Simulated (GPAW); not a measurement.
**Angle-resolved view of monolayer GaS**

Aim: the bands that angle-resolved photoemission would see on monolayer GaS, and the vacuum level.

Method: DFT, PBEsol, PAW datasets of GPAW, plane waves, scalar-relativistic, in GPAW 26.7.0.

### Step 1. The structure

The cell holds 4 atoms: 2 S and 2 Ga. Its edges and angles: a = 3.585 Å, b = 3.585 Å, c = 19.650 Å, α = 90.0°, β = 90.0°, γ = 120.0°. It derives from GaS. How the cell was made: sheets cut from a layered crystal; 1 sheet. Regions: L1, 1 atom (1 S); L2, 1 atom (1 Ga); L3, 1 atom (1 Ga); rest, 1 atom (1 S). Vacuum lies along c.

As a file:

```xyz
4
Lattice="3.5850 0.0000 0.0000 -1.7925 3.1047 0.0000 0.0000 0.0000 19.6500" Properties=species:S:1:pos:R:3
S     1.7925    1.0349   12.1500
Ga    0.0000    2.0698   11.0650
Ga    0.0000    2.0698    8.5850
S     1.7925    1.0349    7.5000
```

### Step 2. Relaxation

The cut or typed positions aren't at rest, and spectra shift with geometry, so the relaxation comes first.

Contents of run.py:

```python
import json
import numpy as np
from ase import Atoms
from ase.parallel import paropen
from gpaw import GPAW, PW, FermiDirac, Mixer, MixerDif, setup_paths
from ase.constraints import FixAtoms
from ase.optimize import BFGS

setup_paths.insert(0, '.')
atoms = Atoms(['S', 'Ga', 'Ga', 'S'],
              cell=[[3.585, 0.0, 0.0], [-1.7925, 3.104701, 0.0], [0.0, 0.0, 19.65]],
              scaled_positions=[[0.666667, 0.333333, 0.618321], [0.333333, 0.666667, 0.563104], [0.333333, 0.666667, 0.436896], [0.666667, 0.333333, 0.381679]],
              pbc=(True, True, True))
params = dict(mode=PW(420),
              xc='PBEsol',
              kpts={'size': (6, 6, 1), 'gamma': True},
              occupations=FermiDirac(0.02),
              nbands=-8,
              maxiter=200,
              txt='gs.txt',
              mixer=Mixer(0.05, 8, 80))
atoms.calc = calc = GPAW(**params)
opt = BFGS(atoms, trajectory='relax.traj', logfile='relax.log')
done = opt.run(fmax=0.03, steps=45)
atoms.get_potential_energy()
ef = calc.get_fermi_level()
nk, ns = len(calc.get_ibz_k_points()), calc.get_number_of_spins()
out = dict(free=atoms.get_potential_energy(force_consistent=True), ef=ef, nel=calc.get_number_of_electrons(), cell=atoms.cell[:], frac=atoms.get_scaled_positions(wrap=False),
           eig=[[calc.get_eigenvalues(k, s) for k in range(nk)] for s in range(ns)], forces=atoms.get_forces(apply_constraint=False), done=bool(done))
out['v'] = calc.get_electrostatic_potential().mean(axis=(0, 1))
with paropen('out.json', 'w') as f:
    json.dump(out, f, default=lambda a: a.tolist())
```

Started as:

```
$ gpaw-setup -f PBEsol S > setup.log
$ gpaw-setup -f PBEsol Ga > setup.log
$ OMP_NUM_THREADS=1 mpirun -n 4 gpaw python run.py > run.log
```

Numbers of over 12 decimals in the logs are rounded to 6 here.

The log of the run:

```text
__  _  _
 | _ |_)|_||  |
 |__||  | ||/\| - 26.7.0

units:  Angstrom and eV
cores:  4
OpenMP: True

Versions:

Paths:

Git-hashes:

OMP_NUM_THREADS: 1

Environment variables:
  GPAW_CPUPY:          False
  GPAW_DEBUG:          False
  GPAW_MPI_BACKEND:    cgpaw
  GPAW_MPI_OPTIONS:    None
  GPAW_NO_C_EXTENSION: False
  GPAW_NO_GPU_MPI:     False
  GPAW_TRACE:          False
  GPAW_USE_GPUS:       False

Input parameters:
  mode=PW(ecut=420.0),
  kpts=MonkhorstPack(size=(6, 6, 1), gamma=True),
  maxiter=200,
  mixer=Pulay(name='pulay', nmaxold=8, beta=0.05, weight=80, sigma=0.015, g_ss=None),
  nbands=-8,
  occupations=Occupations(name='fermi-dirac', width=0.02, fixmagmom=False),
  xc=XC(name='PBEsol')

Diagonalizing LCAO Hamiltonian
Converting LCAO to pw mode

           S
        Ga

        Ga

           S

Atoms  # Å, Bohr magnetons
|   | symbol |         x |        y |         z |    initial magnetic moments |
|---|--------|-----------|----------|-----------|-----------------------------|
| 0 |      S |  1.792502 | 1.034899 | 12.150008 | ( 0.0000,  0.0000,  0.0000) |
| 1 |     Ga | -0.000002 | 2.069802 | 11.064994 | ( 0.0000,  0.0000,  0.0000) |
| 2 |     Ga | -0.000002 | 2.069802 |  8.585006 | ( 0.0000,  0.0000,  0.0000) |
| 3 |      S |  1.792502 | 1.034899 |  7.499992 | ( 0.0000,  0.0000,  0.0000) |

Unit cell  # Å
| periodic |         x |        y |         z |   lengths |     angles |
|----------|-----------|----------|-----------|-----------|------------|
|      yes |  3.585000 | 0.000000 |  0.000000 |  3.585000 |  90.000000 |
|      yes | -1.792500 | 3.104701 |  0.000000 |  3.585000 |  90.000000 |
|      yes |  0.000000 | 0.000000 | 19.650000 | 19.650000 | 120.000001 |

Number of symmetries: 2
Symmetry operations  # r_c * U_cc + t_c -> r_c
|   | kind |            matrix            |
|---|------|------------------------------|
| 0 |  E   |  1, 0, 0,  0, 1, 0,  0, 0, 1 |
| 1 |  σ   |  1, 0, 0,  0, 1, 0,  0, 0,-1 |

BZ-sampling:
  Number of BZ points: 36
  Number of IBZ points: 20

  Monkhorst-Pack size: [6, 6, 1]
  Monkhorst-Pack shift: [0.083333, 0.083333, 0.0]

K-points  # in reciprocal-cell coordinates
|     |                                coordinates |     weight |
|-----|--------------------------------------------|------------|
|   0 | (  0.00000000,   0.00000000,   0.00000000) | 0.02777778 |
|   1 | (  0.00000000,   0.16666667,   0.00000000) | 0.05555556 |
|   2 | (  0.00000000,   0.33333333,   0.00000000) | 0.05555556 |
|   3 | (  0.00000000,   0.50000000,   0.00000000) | 0.02777778 |
|   4 | (  0.16666667,  -0.33333333,   0.00000000) | 0.05555556 |
|   5 | (  0.16666667,  -0.16666667,   0.00000000) | 0.05555556 |
|   6 | (  0.16666667,   0.00000000,   0.00000000) | 0.05555556 |
|   7 | (  0.16666667,   0.16666667,   0.00000000) | 0.05555556 |
|   8 | (  0.16666667,   0.33333333,   0.00000000) | 0.05555556 |
|   9 | (  0.16666667,   0.50000000,   0.00000000) | 0.05555556 |
| ... |                                            |            |
|  19 | (  0.50000000,   0.50000000,   0.00000000) | 0.02777778 |

Plane wave coefficients: 4326
Cutoff: 420.0 eV

Spin-components: 1 (collinear spins)
Bands:           17
Projectors:      20
Spin-degeneracy: 2
Datatype:        complex128

  Storage: CPU
  Wave functions: 22_777_280 bytes (5_694_320 per core)
  Projectors: 30_816_320 bytes (7_704_080 per core)

Parallelization:
  kpt:    4
  domain: 1
  band:   1

Density:
  Valence electrons: 18.0
  Components: 1
  Grid points: [18 18 96]
  Charge: 0.0  # |e|

Potential:
  Grid points: [18 18 96]

species:
  S:
    name:    Sulfur
    Z:       16.0
    valence: 6
    core:    10
    charge:  0.0  # [|e|]
    compensation charges:
      type: gauss
      rc: 0.24  # [Å]
      lmax: 2
    cutoffs:
      filter: 1.77  # [Å]
      core: 1.66  # [Å]
    projectors
    | kind |    occ | energy [eV] | rcut [Å] |
    |------|--------|-------------|----------|
    |   3s |  2.000 |     -17.192 |    0.974 |
    |   3p |  4.000 |      -6.978 |    0.979 |
    |    s |        |      10.020 |    0.974 |
    |    p |        |      20.234 |    0.979 |
    |    d |        |       0.000 |    0.900 |

    Using partial waves for S as LCAO basis

  Ga:
    name:    Gallium
    Z:       31.0
    valence: 3
    core:    28
    charge:  0.0  # [|e|]
    compensation charges:
      type: gauss
      rc: 0.37  # [Å]
      lmax: 2
    cutoffs:
      filter: 2.06  # [Å]
      core: 4.17  # [Å]
    projectors
    | kind |    occ | energy [eV] | rcut [Å] |
    |------|--------|-------------|----------|
    |   4s |  2.000 |      -8.959 |    1.164 |
    |   4p |  1.000 |      -2.572 |    1.164 |
    |    s |        |      18.252 |    1.164 |
    |    p |        |      24.640 |    1.164 |
    |    d |        |       0.000 |    1.164 |

    Using partial waves for Ga as LCAO basis

Reference energy: -127369.269447  # eV

eigensolver:
  PPCG
  Converge bands: occupied
  niter=2

density mixing:
  Pulay-Mixer
  Linear mixing parameters: 0.05
  Old densities: 8
  Fourier metric: weight=80, sigma=0.015

occupation numbers:
  Fermi-Dirac:
    width: 0.0200  # eV

poisson solver:
  ecut: 3360.0  # eV

xc functional:
  name: PBEsol with 2 nearest neighbor stencil

Initialization done in: 2.546 s

convergence criteria:
- Maximum [total energy] change in last 3 cyles: 0.0005 eV / valence electron
- Maximum integral of absolute [dens]ity change: 0.0001 electrons / valence electron
- Maximum integral of absolute [eigenst]ate change: 4e-08 eV^2 / valence electron
maximum number of iterations: 200

SCF iterations
|iter     |     time |      energy | eigst |  dens |
|---------|----------|-------------|-------|-------|
|iter:   1|       0s |  -18.270540 | -0.22 |       |
|iter:   2|       1s |  -18.220408 | -1.70 | -0.93 |
|iter:   3|       1s |  -17.992005 | -2.09 | -0.97 |
|iter:   4|       2s |  -17.966957 | -2.79 | -1.21 |
|iter:   5|       2s |  -17.944975 | -2.45 | -1.32 |
|iter:   6|       3s |  -17.953713 | -2.92 | -1.64 |
|iter:   7|       3s |  -17.939534 | -3.01 | -1.83 |
|iter:   8|       4s |  -17.939557 | -4.67 | -2.60 |
|iter:   9|       4s |  -17.939458c| -4.81 | -2.69 |
|iter:  10|       5s |  -17.939468c| -5.83 | -3.39 |
|iter:  11|       5s |  -17.939456c| -5.95 | -3.26 |
|iter:  12|       5s |  -17.939455c| -7.38 | -3.98 |
|iter:  13|       6s |  -17.939455c| -7.50c| -4.15c|

Converged in 13 steps
SCF loop duration: 5.990 s (0.461 s/step)
Energy contributions relative to reference atoms: (reference = -127369.269447)

Energy contributions:
  Kinetic:          37.681255
[...]
|      yes |  0.000000 | 0.000000 | 19.650000 | 19.650000 | 120.000001 |

Initialization done in: 0.156 s

convergence criteria:
- Maximum [total energy] change in last 3 cyles: 0.0005 eV / valence electron
- Maximum integral of absolute [dens]ity change: 0.0001 electrons / valence electron
- Maximum integral of absolute [eigenst]ate change: 4e-08 eV^2 / valence electron
maximum number of iterations: 200

SCF iterations
|iter     |     time |      energy | eigst |  dens |
|---------|----------|-------------|-------|-------|
|iter:   1|      19s |  -17.949466c| -3.24 |       |
[...]
|iter:   9|      23s |  -17.944957c| -7.60c| -4.14c|

Converged in 9 steps
SCF loop duration: 4.428 s (0.492 s/step)
Energy contributions relative to reference atoms: (reference = -127369.269447)

Energy contributions:
  Kinetic:          37.740498
  Coulomb:         -34.280590
  Zero:              0.120579
  External:          0.000000
  Xc:              -21.525444
  Entropy:          -0.000000
  Spinorbit:         0.000000
  ----------------------------
  Free energy:     -17.944957
  Extrapolated:    -17.944957

dipole moment: (-0.803302, 0.463678, -0.000510)  # |e|*Ang

Fermi level: -1.235
Eigenvalues  # (at kpt = [0.000, 0.000, 0.000])
| band index |      eig [eV] | occ [0-2] |
|------------|---------------|-----------|
[...]
Gap: 2.458 eV
Transition (v -> c):
  (s=0, k=1, n=8, [0.00, 0.17, 0.00]) -> (s=0, k=3, n=9, [0.00, 0.50, 0.00])
Direct/indirect transitions are different
Direct gap: 2.706 eV
Transition at: (s=0, k=0, n=8, [0.00, 0.00, 0.00])

Forces  # eV/Ang
|        x |        y |        z |
|----------|----------|----------|
[...]
Force computation time: 0.077  # s

           S
        Ga

        Ga

           S

Atoms  # Å, Bohr magnetons
|   | symbol |        x |        y |         z |    initial magnetic moments |
|---|--------|----------|----------|-----------|-----------------------------|
| 0 |      S | 1.792500 | 1.034900 | 12.152610 | ( 0.0000,  0.0000,  0.0000) |
| 1 |     Ga | 0.000000 | 2.069801 | 11.050737 | ( 0.0000,  0.0000,  0.0000) |
| 2 |     Ga | 0.000000 | 2.069801 |  8.599263 | ( 0.0000,  0.0000,  0.0000) |
| 3 |      S | 1.792500 | 1.034900 |  7.497390 | ( 0.0000,  0.0000,  0.0000) |

Unit cell  # Å
| periodic |         x |        y |         z |   lengths |     angles |
|----------|-----------|----------|-----------|-----------|------------|
|      yes |  3.585000 | 0.000000 |  0.000000 |  3.585000 |  90.000000 |
|      yes | -1.792500 | 3.104701 |  0.000000 |  3.585000 |  90.000000 |
|      yes |  0.000000 | 0.000000 | 19.650000 | 19.650000 | 120.000001 |

Initialization done in: 0.156 s

convergence criteria:
- Maximum [total energy] change in last 3 cyles: 0.0005 eV / valence electron
- Maximum integral of absolute [dens]ity change: 0.0001 electrons / valence electron
- Maximum integral of absolute [eigenst]ate change: 4e-08 eV^2 / valence electron
maximum number of iterations: 200

SCF iterations
|iter     |     time |      energy | eigst |  dens |
|---------|----------|-------------|-------|-------|
|iter:   1|      23s |  -17.947860c| -3.53 |       |
|iter:   2|      24s |  -17.947399c| -5.25 | -2.50 |
|iter:   3|      24s |  -17.946188c| -4.18 | -2.57 |
|iter:   4|      25s |  -17.946051c| -5.57 | -2.89 |
|iter:   5|      25s |  -17.945765c| -4.82 | -3.04 |
|iter:   6|      26s |  -17.945733c| -5.23 | -3.21 |
|iter:   7|      26s |  -17.945724c| -6.50 | -3.45 |
|iter:   8|      27s |  -17.945721c| -6.42 | -3.65 |
|iter:   9|      27s |  -17.945721c| -7.81c| -4.32c|

Converged in 9 steps
SCF loop duration: 4.575 s (0.508 s/step)
Energy contributions relative to reference atoms: (reference = -127369.269447)

Energy contributions:
  Kinetic:          36.996610
  Coulomb:         -33.659352
  Zero:              0.121865
  External:          0.000000
  Xc:              -21.404844
  Entropy:          -0.000000
  Spinorbit:         0.000000
  ----------------------------
  Free energy:     -17.945721
  Extrapolated:    -17.945721

dipole moment: (-0.801036, 0.462454, -0.000117)  # |e|*Ang

Fermi level: -1.235
Eigenvalues  # (at kpt = [0.000, 0.000, 0.000])
| band index |      eig [eV] | occ [0-2] |
|------------|---------------|-----------|
[...]
Gap: 2.476 eV
Transition (v -> c):
  (s=0, k=1, n=8, [0.00, 0.17, 0.00]) -> (s=0, k=3, n=9, [0.00, 0.50, 0.00])
Direct/indirect transitions are different
Direct gap: 2.732 eV
Transition at: (s=0, k=0, n=8, [0.00, 0.00, 0.00])

Forces  # eV/Ang
|        x |        y |        z |
|----------|----------|----------|
|  0.00000 | -0.00000 | -0.00291 |  # S    0
| -0.00000 |  0.00000 | -0.03821 |  # Ga   1
| -0.00000 |  0.00000 |  0.03821 |  # Ga   2
|  0.00000 | -0.00000 |  0.00291 |  # S    3

Force computation time: 0.072  # s

           S
        Ga

        Ga

           S

Atoms  # Å, Bohr magnetons
|   | symbol |        x |        y |         z |    initial magnetic moments |
|---|--------|----------|----------|-----------|-----------------------------|
| 0 |      S | 1.792500 | 1.034901 | 12.152691 | ( 0.0000,  0.0000,  0.0000) |
| 1 |     Ga | 0.000000 | 2.069801 | 11.050243 | ( 0.0000,  0.0000,  0.0000) |
| 2 |     Ga | 0.000000 | 2.069801 |  8.599757 | ( 0.0000,  0.0000,  0.0000) |
| 3 |      S | 1.792500 | 1.034901 |  7.497309 | ( 0.0000,  0.0000,  0.0000) |

Unit cell  # Å
| periodic |         x |        y |         z |   lengths |     angles |
|----------|-----------|----------|-----------|-----------|------------|
|      yes |  3.585000 | 0.000000 |  0.000000 |  3.585000 |  90.000000 |
|      yes | -1.792500 | 3.104701 |  0.000000 |  3.585000 |  90.000000 |
|      yes |  0.000000 | 0.000000 | 19.650000 | 19.650000 | 120.000001 |

Initialization done in: 0.166 s

convergence criteria:
- Maximum [total energy] change in last 3 cyles: 0.0005 eV / valence electron
- Maximum integral of absolute [dens]ity change: 0.0001 electrons / valence electron
- Maximum integral of absolute [eigenst]ate change: 4e-08 eV^2 / valence electron
maximum number of iterations: 200

SCF iterations
|iter     |     time |      energy | eigst |  dens |
|---------|----------|-------------|-------|-------|
|iter:   1|      28s |  -17.945754c| -6.10 |       |
|iter:   2|      28s |  -17.945754c| -7.74c| -3.82 |
|iter:   3|      29s |  -17.945752c| -7.27 | -3.86 |
|iter:   4|      29s |  -17.945752c| -7.57c| -4.16c|

Converged in 4 steps
SCF loop duration: 1.648 s (0.412 s/step)
Energy contributions relative to reference atoms: (reference = -127369.269447)

Energy contributions:
  Kinetic:          36.989446
  Coulomb:         -33.656048
  Zero:              0.121776
  External:          0.000000
  Xc:              -21.400926
  Entropy:          -0.000000
  Spinorbit:         0.000000
  ----------------------------
  Free energy:     -17.945752
  Extrapolated:    -17.945752

dipole moment: (-0.800873, 0.462553, 0.000800)  # |e|*Ang

Fermi level: -1.235
Eigenvalues  # (at kpt = [0.000, 0.000, 0.000])
| band index |      eig [eV] | occ [0-2] |
|------------|---------------|-----------|
[...]
|          9 |         0.235 |     0.000 |
|         10 |         1.258 |     0.000 |
|         11 |         3.036 |     0.000 |
|         12 |         3.036 |     0.000 |
|         13 |         3.542 |     0.000 |
|         14 |         3.590 |     0.000 |
|         15 |         4.234 |     0.000 |
|         16 |         4.234 |     0.000 |

Gap: 2.477 eV
Transition (v -> c):
  (s=0, k=1, n=8, [0.00, 0.17, 0.00]) -> (s=0, k=3, n=9, [0.00, 0.50, 0.00])
Direct/indirect transitions are different
Direct gap: 2.734 eV
Transition at: (s=0, k=0, n=8, [0.00, 0.00, 0.00])

Forces  # eV/Ang
|        x |        y |        z |
|----------|----------|----------|
|  0.00000 | -0.00000 | -0.00655 |  # S    0
| -0.00000 |  0.00000 | -0.02992 |  # Ga   1
| -0.00000 |  0.00000 |  0.02992 |  # Ga   2
|  0.00000 | -0.00000 |  0.00655 |  # S    3

Force computation time: 0.076  # s
```

It took 34 s on 4 MPI ranks of Intel Xeon Platinum 8488C (Sapphire Rapids), shared host; 2.3 min of CPU time.

The steps of the relaxation:

| step | energy less that of the first step (eV) | largest force (eV/Å) |
| --- | --- | --- |
| 1 | 0.0000 | 0.3707 |
| 2 | -0.0037 | 0.2354 |
| 3 | -0.0061 | 0.0363 |
| 4 | -0.0062 | 0.0370 |
| 5 | -0.0055 | 0.1386 |
| 6 | -0.0063 | 0.0382 |
| 7 | -0.0063 | 0.0299 |

The atoms that moved most (Å):

| atom | dx | dy | dz | length |
| --- | --- | --- | --- | --- |
| Ga2 | 0.000 | 0.000 | -0.015 | 0.015 |
| Ga3 | 0.000 | 0.000 | 0.015 | 0.015 |

Final coordinates:

```cif
data_structure
_symmetry_space_group_name_H-M 'P 1'
_symmetry_Int_Tables_number 1
_cell_length_a 3.5850
_cell_length_b 3.5850
_cell_length_c 19.6500
_cell_angle_alpha 90.000
_cell_angle_beta 90.000
_cell_angle_gamma 120.000
_cell_volume 218.71
loop_
_atom_site_label
_atom_site_type_symbol
_atom_site_fract_x
_atom_site_fract_y
_atom_site_fract_z
_atom_site_occupancy
S1 S 0.66667 0.33333 0.61846 1
Ga2 Ga 0.33333 0.66667 0.56235 1
Ga3 Ga 0.33333 0.66667 0.43765 1
S4 S 0.66667 0.33333 0.38154 1
```

A gap read on the k-mesh alone can miss the band edges.

Numbers from this step:

```
free energy                                                         : -17.95 eV
Fermi energy                                                        : -1.235 eV
gap on the k-mesh                                                   : 2.477 eV
ionisation potential, upper face                                    : 6.319 eV
upper vacuum level less the lowest empty level (Kohn–Sham affinity) : 3.842 eV
ionisation potential, lower face                                    : 6.319 eV
```

The relaxation ends 1.6 meV an atom lower, with a reported largest force of 0.030 eV/Å.

(Part 1 of 3 ends here.)

[Logs are printed without paths, hosts, clocks, repeated set-up lines and the standing remarks that a program may print on its own settings, such as how far it seeks lower states.]

[Hosts, paths, dates, database ids (printed as entryN), source tags and the programs' standing remarks are cut or masked in the printed files.]

[Maps of the electrostatic potential energy from the unnamed code leave out the sawtooth potential of an applied field or a dipole correction, so their vacuum need not be flat; work functions include it.]
